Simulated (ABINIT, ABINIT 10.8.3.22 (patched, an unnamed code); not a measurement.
**BN (P6_3/mmc): changed settings of a GW run in ABINIT**

What do changed inputs do to GW on BN (P6_3/mmc)?

Program: ABINIT 10.8.3.22 (patched build). Level of theory: PBE and many-body steps on it, plane waves. Results are calculated unless marked as measured.

The database entry behind the starting cell differs from later determinations by our own check (about 0.3 % short, minor phase), so it need not match the best structure at ambient conditions.

## (1) The structure

The structure is hexagonal, space group P6_3/mmc (No. 194). The conventional cell has a = 2.498 Å, b = 2.498 Å, c = 6.636 Å, α = 90.00°, β = 90.00°, γ = 120.00°. Nearest to B lie 3 N at 1.44 Å. Nearest to N lie 3 B at 1.44 Å. Farther neighbours and most contacts between anions are not listed.

The cell and positions come from the Crystallography Open Database and are kept as given unless a step says otherwise.

## (2) Screening, 3×3×2 mesh, 31 bands, screening to 114.3 eV

This step: ABINIT 10.8.3.22 (patched build); RPA screening on PBE, plane waves, norm-conserving pseudopotentials.

The RPA dielectric matrix is built and inverted for each q.

Input file run.abi:

```
acell 3*1.0 Angstrom
rprim 
  2.498240000029 -0.000000000007 0.000000000000
  -1.249120000009 2.163539304779 0.000000000000
  0.000000000000 0.000000000000 6.635700000000
ntypat 2
znucl 5 7
natom 4
typat 1 1 2 2
xred 
  0.333333333333 0.666666666667 0.250000000000
  0.666666666667 0.333333333333 0.750000000000
  0.333333333333 0.666666666667 0.750000000000
  0.666666666667 0.333333333333 0.250000000000
pp_dirpath "pseudos"
pseudos "B.upf, N.upf"
ecut 36
ngkpt 3 3 2
nshiftk 1
shiftk 0 0 0
kptopt 1
chksymbreak 0
istwfk *1
occopt 1
irdwfk 1
optdriver 3
nband 31
ecuteps 4.2
inclvkb 2
awtr 1
symchi 1
indata_prefix "in"
outdata_prefix "out"
tmpdata_prefix "tmp"
```

Run with:

```console
$ abinit run.abi > log
```

The program printed:

```text
.Version 10.8.3.22 of ABINIT. v10.8.2 released Aug 2026.

 Symmetries : space group P6_3/m m c (#194); Bravais hP (primitive hexag.)
[... echo of the input left out ...]
== DATASET  1 ==================================================================
-   mpi_nproc: 1, omp_nthreads: -1 (-1 if OMP is not activated)

--- !DatasetInfo
iteration_state: {dtset: 1, }
dimensions: {natom: 4, nkpt: 6, mband: 31, nsppol: 1, nspinor: 1, nspden: 1, mpw: 2505, }
cutoff_energies: {ecut:  36.0, pawecutdg:  -1.0, }
electrons: {nelect:   1.60000000E+01, charge:   0.00000000E+00, occopt:   1.00000000E+00, tsmear:   1.00000000E-02, }

 SCREENING: Calculation of the susceptibility and dielectric matrices

 Based on a program developped by R.W. Godby, V. Olevano, G. Onida, and L. Reining.
 Incorporated in ABINIT by V. Olevano, G.-M. Rignanese, and M. Torrent.
.Using double precision arithmetic ; gwpc =  8

[... cell and pseudopotentials left out ...]
--------------------------------------------------------------------------------

 ==== K-mesh for the wavefunctions ====
 Number of points in the irreducible wedge :     6
[... list of points left out ...]
 Together with 24 symmetry operations and time-reversal symmetry
 yields    18 points in the full Brillouin Zone.

 ==== Q-mesh for the screening function ====
 Number of points in the irreducible wedge :     6
[... list of points left out ...]
 Together with 24 symmetry operations and time-reversal symmetry
 yields    18 points in the full Brillouin Zone.

 setmesh: FFT mesh size selected  =    18x   18x   48
          total number of points  =        15552

 vcoul_init : cutoff-mode = AUXILIARY_FUNCTION
 q-points for optical limit:   1
     1)      0.000010    0.000020    0.000030

- screening: taking advantage of time-reversal symmetry
- Maximum band index for partially occupied states nbvw = 8
- Remaining bands to be divided among processors   nbcw = 23
- Number of bands treated by each node ~23

 Number of electrons calculated from density =   16.0000; Expected =   16.0000
 average of density, n =  0.066106
 r_s =    1.5342
 omega_plasma =   24.8013 [eV]

 calculating chi0 at frequencies [eV] :
  1    0.000000E+00    0.000000E+00
  2    0.000000E+00    2.480130E+01

--------------------------------------------------------------------------------
  q-point number  1        q = ( 0.000000, 0.000000, 0.000000) [r.l.u.]
--------------------------------------------------------------------------------
[... chi0 elements left out ...]
 For q-point:  0.000010 0.000020 0.000030
  dielectric constant =   4.7543
  dielectric constant without local fields =   5.0694

  Average fulfillment of the sum rule on Im[epsilon] for q-point    1 :     53.10  [%]
[... wings left out ...]
  q-point number  2        q = ( 0.333333, 0.000000, 0.000000) [r.l.u.]
--------------------------------------------------------------------------------
[... chi0 elements left out ...]
  Average fulfillment of the sum rule on Im[epsilon] for q-point    2 :     55.89  [%]

 [... 4 further q-points ...]
```

It took 3.7 s on 1 MPI rank of Arm Neoverse V2, shared host; peak memory 0.11 GiB.

This step gave:

| Property | Result |
| --- | --- |
| ε∞ with local fields, on this mesh, along the program's q direction | 4.754 |
| the same without local fields | 5.069 |
| plasma frequency | 24.80 eV |
| plane waves in the screening matrix | 95 |

Local fields lower ε∞ by 6 %. On a Γ-centred mesh this coarse the value itself is usually too large, while a short band sum pulls it down.

## (3) Base

The self-energy is evaluated for the states that the input lists, and the levels follow from it, in one-shot runs by the linearised quasiparticle equation.

This step: G0W0 on PBE, plane waves, norm-conserving pseudopotentials.

Edit run.abi of step 2 so:

```diff
@@ -25,8 +25,17 @@
 irdwfk 1
-optdriver 3
+optdriver 4
 nband 31
+gwcalctyp 0
+ecutsigx 36
+symsigma 1
+nkptgw 2
+kptgw 
+  0.3333333333 0.3333333333 0.5000000000
+  0.0000000000 0.0000000000 0.0000000000
+bdgw 
+  7 10
+  7 10
 ecuteps 4.2
-inclvkb 2
-awtr 1
-symchi 1
+irdscr 1
+ppmodel 1
 indata_prefix "in"
```

Run with:

```console
$ abinit run.abi > log
```

The program printed:

```text
.Version 10.8.3.22 of ABINIT. v10.8.2 released Aug 2026.

 Symmetries : space group P6_3/m m c (#194); Bravais hP (primitive hexag.)
[... echo of the input left out ...]
== DATASET  1 ==================================================================
-   mpi_nproc: 1, omp_nthreads: -1 (-1 if OMP is not activated)

--- !DatasetInfo
iteration_state: {dtset: 1, }
dimensions: {natom: 4, nkpt: 6, mband: 31, nsppol: 1, nspinor: 1, nspden: 1, mpw: 2505, }
cutoff_energies: {ecut:  36.0, pawecutdg:  -1.0, }
electrons: {nelect:   1.60000000E+01, charge:   0.00000000E+00, occopt:   1.00000000E+00, tsmear:   1.00000000E-02, }

 SIGMA: Calculation of the GW corrections

 Based on a program developped by R.W. Godby, V. Olevano, G. Onida, and L. Reining.
 Incorporated in ABINIT by V. Olevano, G.-M. Rignanese, and M. Torrent.
.Using double precision arithmetic ; gwpc =  8

[... cell and pseudopotentials left out ...]
--------------------------------------------------------------------------------

 ==== K-mesh for the wavefunctions ====
 Number of points in the irreducible wedge :     6
[... list of points left out ...]
 Together with 24 symmetry operations and time-reversal symmetry
 yields    18 points in the full Brillouin Zone.

 ==== Q-mesh for screening function ====
 Number of points in the irreducible wedge :     6
[... list of points left out ...]
 Together with 24 symmetry operations and time-reversal symmetry
 yields    18 points in the full Brillouin Zone.

 vcoul_init : cutoff-mode = AUXILIARY_FUNCTION
 q-points for optical limit:   1
     1)      0.000010    0.000020    0.000030
 setmesh: FFT mesh size selected  =    24x   24x   72
          total number of points  =        41472

 Number of electrons calculated from density =   16.0000; Expected =   16.0000
 average of density, n =  0.066106
 r_s =    1.5342
 omega_plasma =   24.8013 [eV]

 === KS Band Gaps ===
  >>>> For spin  1
   Minimum direct gap =   4.6865 [eV], located at k-point      :   0.3333  0.3333  0.5000
   Fundamental gap    =   4.6865 [eV], Top of valence bands at :   0.3333  0.3333  0.5000
                                       Bottom of conduction at :   0.3333  0.3333  0.5000
 SIGMA fundamental parameters:
 PLASMON POLE MODEL  1
 number of plane-waves for SigmaX                 2481
 number of plane-waves for SigmaC and W             95
 number of plane-waves for wavefunctions          2481
 number of bands                                    31
 number of independent spin polarizations            1
 number of spinorial components                      1
 number of k-points in IBZ                           6
 number of q-points in IBZ                           6
 number of symmetry operations                      24
 number of k-points in BZ                           18
 number of q-points in BZ                           18
 number of frequencies for dSigma/dE                 9
 frequency step for dSigma/dE [eV]                0.25
 number of omega for Sigma on real axis              0
 max omega for Sigma on real axis  [eV]           0.00
 zcut for avoiding poles [eV]                     0.10

 EPSILON^-1 parameters (SCR file):
 dimension of the eps^-1 matrix on file             95
 dimension of the eps^-1 matrix used                95
 number of plane-waves for wavefunctions          2481
 number of bands                                    31
 number of q-points in IBZ                           6
 number of frequencies                               2
 number of real frequencies                          1
 number of imag frequencies                          1

 matrix elements of self-energy operator (all in [eV])

 Perturbative Calculation

--- !SelfEnergy_ee
iteration_state: {dtset: 1, }
kpoint     : [   0.333,    0.333,    0.500, ]
spin       : 1
KS_gap     :    4.686
QP_gap     :    6.270
Delta_QP_KS:    1.583
data: !SigmaeeData |
     Band     E0 <VxcDFT>   SigX SigC(E0)      Z dSigC/dE  Sig(E)    E-E0       E
        7   2.846 -16.653 -19.445   3.019   0.818  -0.222 -16.467   0.186   3.032
        8   2.846 -16.653 -19.445   3.019   0.818  -0.222 -16.467   0.186   3.032
        9   7.533 -10.898  -5.334  -3.470   0.845  -0.183  -9.128   1.769   9.302
       10   7.533 -10.898  -5.334  -3.470   0.845  -0.183  -9.128   1.769   9.302

--- !SelfEnergy_ee
iteration_state: {dtset: 1, }
kpoint     : [   0.000,    0.000,    0.000, ]
spin       : 1
KS_gap     :    6.597
QP_gap     :    7.444
Delta_QP_KS:    0.847
data: !SigmaeeData |
     Band     E0 <VxcDFT>   SigX SigC(E0)      Z dSigC/dE  Sig(E)    E-E0       E
        7   1.549 -18.475 -22.332   3.848   0.823  -0.215 -18.482  -0.007   1.542
        8   1.549 -18.475 -22.332   3.848   0.823  -0.215 -18.482  -0.007   1.542
        9   8.146  -8.633  -4.490  -3.173   0.866  -0.155  -7.793   0.840   8.986
       10  13.178 -13.714  -7.123  -3.831   0.813  -0.230 -11.470   2.245  15.423

== END DATASET(S) ==============================================================
================================================================================

 -outvars: echo values of variables after computation  --------
           etotal      0.0000000000E+00
            nband          31
             nkpt           6
          spgroup         194
 [... the other variables as echoed above ...]

 Calculation completed.
```

Wall time 2.6 s (1 MPI rank); peak memory 0.12 GiB.

This step gave:

```yaml
g0w0_gap_on_the_points_computed: 5.954 eV
starting_gap_on_the_mesh: 4.687 eV
k_of_the_valence_top: 0.3333, 0.3333, 0.5
k_of_the_conduction_bottom: 0, 0, 0
z_at_the_valence_top: 0.818
z_at_the_conduction_bottom: 0.866
least_direct_g0w0_gap_on_the_computed_points: 6.27 eV
```

The gap on the mesh goes from 4.69 eV to 5.95 eV, a correction of +1.27 eV.

## (4) Exchange cutoff

Edit run.abi of step 3 so:

```diff
@@ -28,3 +28,3 @@
 gwcalctyp 0
-ecutsigx 36
+ecutsigx 10.8
 symsigma 1
```

Run with:

```console
$ abinit run.abi > log
```

The program printed:

```text
.Version 10.8.3.22 of ABINIT. v10.8.2 released Aug 2026.

 Symmetries : space group P6_3/m m c (#194); Bravais hP (primitive hexag.)
[... echo of the input left out ...]
== DATASET  1 ==================================================================
-   mpi_nproc: 1, omp_nthreads: -1 (-1 if OMP is not activated)

--- !DatasetInfo
iteration_state: {dtset: 1, }
dimensions: {natom: 4, nkpt: 6, mband: 31, nsppol: 1, nspinor: 1, nspden: 1, mpw: 2505, }
cutoff_energies: {ecut:  36.0, pawecutdg:  -1.0, }
electrons: {nelect:   1.60000000E+01, charge:   0.00000000E+00, occopt:   1.00000000E+00, tsmear:   1.00000000E-02, }

 SIGMA: Calculation of the GW corrections

 Based on a program developped by R.W. Godby, V. Olevano, G. Onida, and L. Reining.
 Incorporated in ABINIT by V. Olevano, G.-M. Rignanese, and M. Torrent.
.Using double precision arithmetic ; gwpc =  8

[... cell and pseudopotentials left out ...]
--------------------------------------------------------------------------------

 ==== K-mesh for the wavefunctions ====
 Number of points in the irreducible wedge :     6
[... list of points left out ...]
 Together with 24 symmetry operations and time-reversal symmetry
 yields    18 points in the full Brillouin Zone.

 ==== Q-mesh for screening function ====
 Number of points in the irreducible wedge :     6
[... list of points left out ...]
 Together with 24 symmetry operations and time-reversal symmetry
 yields    18 points in the full Brillouin Zone.

 vcoul_init : cutoff-mode = AUXILIARY_FUNCTION
 q-points for optical limit:   1
     1)      0.000010    0.000020    0.000030
 setmesh: FFT mesh size selected  =    18x   18x   54
          total number of points  =        17496

 Number of electrons calculated from density =   16.0000; Expected =   16.0000
[...]
number of omega for Sigma on real axis              0
 max omega for Sigma on real axis  [eV]           0.00
 zcut for avoiding poles [eV]                     0.10

 EPSILON^-1 parameters (SCR file):
 dimension of the eps^-1 matrix on file             95
 dimension of the eps^-1 matrix used                95
 number of plane-waves for wavefunctions          2481
 number of bands                                    31
 number of q-points in IBZ                           6
 number of frequencies                               2
 number of real frequencies                          1
 number of imag frequencies                          1

 matrix elements of self-energy operator (all in [eV])

 Perturbative Calculation

--- !SelfEnergy_ee
iteration_state: {dtset: 1, }
kpoint     : [   0.333,    0.333,    0.500, ]
spin       : 1
KS_gap     :    4.686
QP_gap     :    6.153
Delta_QP_KS:    1.466
data: !SigmaeeData |
     Band     E0 <VxcDFT>   SigX SigC(E0)      Z dSigC/dE  Sig(E)    E-E0       E
        7   2.846 -16.653 -19.293   3.019   0.818  -0.222 -16.343   0.311   3.157
        8   2.846 -16.653 -19.293   3.019   0.818  -0.222 -16.343   0.311   3.157
        9   7.533 -10.898  -5.325  -3.470   0.845  -0.183  -9.121   1.777   9.310
[...]
--- !SelfEnergy_ee
iteration_state: {dtset: 1, }
kpoint     : [   0.000,    0.000,    0.000, ]
spin       : 1
KS_gap     :    6.597
QP_gap     :    7.329
Delta_QP_KS:    0.733
data: !SigmaeeData |
     Band     E0 <VxcDFT>   SigX SigC(E0)      Z dSigC/dE  Sig(E)    E-E0       E
[...]
9   8.146  -8.633  -4.478  -3.173   0.866  -0.155  -7.783   0.850   8.996
       10  13.178 -13.714  -6.949  -3.831   0.813  -0.230 -11.328   2.386  15.564

== END DATASET(S) ==============================================================
================================================================================

 -outvars: echo values of variables after computation  --------
           etotal      0.0000000000E+00
            nband          31
             nkpt           6
          spgroup         194
 [... the other variables as echoed above ...]

 Calculation completed.
```

Wall time 2.4 s (1 MPI rank); peak memory 0.11 GiB.

This step gave:

- G0W0 gap on the points computed: 5.839 eV
- starting gap on the mesh: 4.687 eV
- k of the valence top: 0.3333, 0.3333, 0.5
- k of the conduction bottom: 0, 0, 0
- Z at the valence top: 0.818
- Z at the conduction bottom: 0.866
- least direct G0W0 gap on the computed points: 6.153 eV

## (5) Unknown plasmon-pole model

Edit run.abi of step 4 so:

```diff
@@ -28,3 +28,3 @@
 gwcalctyp 0
-ecutsigx 10.8
+ecutsigx 36
 symsigma 1
@@ -39,3 +39,3 @@
 irdscr 1
-ppmodel 1
+ppmodel 7
 indata_prefix "in"
```

Run with:

```console
$ abinit run.abi > log
```

The program printed:

```text
.Version 10.8.3.22 of ABINIT. v10.8.2 released Aug 2026.

 Symmetries : space group P6_3/m m c (#194); Bravais hP (primitive hexag.)
================================================================================
 Values of the parameters that define the memory need of the present run
     intxc =       0    ionmov =       0      iscf =       7    lmnmax =       4
     lnmax =       4     mgfft =      72  mpssoang =       2    mqgrid =    3387
     natom =       4  nloc_mem =       1    nspden =       1   nspinor =       1
    nsppol =       1      nsym =      24    n1xccc =    2501    ntypat =       2
    occopt =       1   xclevel =       2
-    mband =          31        mffmem =           1         mkmem =           6
       mpw =        2505          nfft =       52488          nkpt =           6
================================================================================
  Rough estimation (10% accuracy) of disk space for files :
================================================================================

--------------------------------------------------------------------------------
------------- Echo of variables that govern the present computation ------------
--------------------------------------------------------------------------------
 -outvars: echo values of preprocessed input variables --------
            acell      1.8897261259E+00  1.8897261259E+00  1.8897261259E+00 Bohr

             bdgw           7      10       7      10
      chksymbreak           0
             ecut      3.60000000E+01 Hartree
          ecuteps      4.20000000E+00 Hartree
         ecutsigx      3.60000000E+01 Hartree
          ecutwfn      3.60000000E+01 Hartree
-          fftalg         112
           irdscr           1
           irdwfk           1

[...]
nproj     2     2
  pspatm : epsatm=    3.38844616
         --- l  ekb(1:nproj) -->
[...]
pspatm: atomic psp has been read  and splines computed

- N Generated using ONCVPSP code by D. R. Hamann
-  7.00000   5.00000  171031                  znucl, zion, pspdat
12 -101130 1 -1 1058                          pspcod,pspxc,lmax,lloc,mmax
     nproj     2     2
  pspatm : epsatm=    5.20977870
         --- l  ekb(1:nproj) -->
             0    7.494509    0.636305
             1   -4.293905   -1.006988
 pspatm: atomic psp has been read  and splines computed

   2.75143196E+02                                ecore*ucvol(ha*bohr**3)
--------------------------------------------------------------------------------

 ==== K-mesh for the wavefunctions ====
 Number of points in the irreducible wedge :     6
 Reduced coordinates and weights :

     1)     0.00000000E+00  0.00000000E+00  0.00000000E+00       0.05556
     2)     3.33333333E-01  0.00000000E+00  0.00000000E+00       0.33333
     3)     3.33333333E-01  3.33333333E-01  0.00000000E+00       0.11111
[...]
Together with 24 symmetry operations and time-reversal symmetry
 yields    18 points in the full Brillouin Zone.

 ==== Q-mesh for screening function ====
 Number of points in the irreducible wedge :     6
 Reduced coordinates and weights :

[...]
5)     3.33333333E-01  0.00000000E+00  5.00000000E-01       0.33333
     6)     3.33333333E-01  3.33333333E-01  5.00000000E-01       0.11111

 Together with 24 symmetry operations and time-reversal symmetry
 yields    18 points in the full Brillouin Zone.

 vcoul_init : cutoff-mode = AUXILIARY_FUNCTION
 q-points for optical limit:   1
     1)      0.000010    0.000020    0.000030
 setmesh: FFT mesh size selected  =    24x   24x   72
          total number of points  =        41472

 Number of electrons calculated from density =   16.0000; Expected =   16.0000
 average of density, n =  0.066106
 r_s =    1.5342
 omega_plasma =   24.8013 [eV]

--- !BUG
message: |
    Wrong ppm%model: 7

  Action: contact ABINIT group (please attach the output of `abinit -b`)

--- from the log ---
Wrong ppm%model: 7
```

It took 1.6 s on 1 MPI rank; peak memory 0.11 GiB.

The run stopped with an error after 1.6 s.

The program's words: Wrong ppm%model: 7

The fault put into this input: unknown plasmon-pole model.

## (6) Side by side

Times are wall times on 1 MPI rank of Arm Neoverse V2, shared host, good to a factor of about two. A run's time includes the screening step that it read.

```
            run   mesh  bands  screening cutoff (eV)  DFT gap (eV)  gap on the mesh (eV)  direct (eV)  ε∞ used   time
           base  3×3×2     31                  114.3         4.687                 5.954        6.270     4.75  6.3 s
exchange cutoff  3×3×2     31                  114.3         4.687                 5.839        6.153     4.75  6.2 s
```

## (7) What came out

```yaml
base: 5.954 eV
exchange_cutoff: 5.839 eV
known_limits: not at the basis limit; coarse k mesh
```

In words: Exchange cutoff: −0.115 eV against base (keys changed: ecutsigx). Bands and cutoff are finite, so the gap is not at the basis limit. The miss can reach some tenths of an eV and take either sign; the mesh is an error of its own. In the G0W0 runs levels were corrected at 2 k points alone, so a gap called «on the mesh» is the least over those, and an edge elsewhere would be missed. A denser mesh or path gives a starting gap of 4.30 eV: the GW mesh misses a band edge, so its gaps are not the fundamental one. The 3×3×2 mesh is coarse for this cell, which bears on the long-range parts of exchange and screening.

[Paths, hosts, dates, memory and timing lines, banners, echoed tables and standing remarks are left out of the program output.]

[Logs are printed without paths, hosts, clocks, repeated set-up lines and the standing remarks that a program may print on its own settings, such as how far it seeks lower states.]

[Runs of the session that timed out or met a known fault of the program may be left out.]

[Hosts, paths, dates, database ids (printed as entryN), source tags and the programs' standing remarks are cut or masked in the printed files.]

[G0W0 gaps are taken among the corrected bands and points alone; a level outside them can change the order at an edge.]

[Where the unnamed code stands beside ABINIT at settings called matched, ABINIT's density can come from a denser mesh and the files from another edition; pairs whose starting gaps differed by over 0.03 eV were left out, so agreement reads better than it is.]
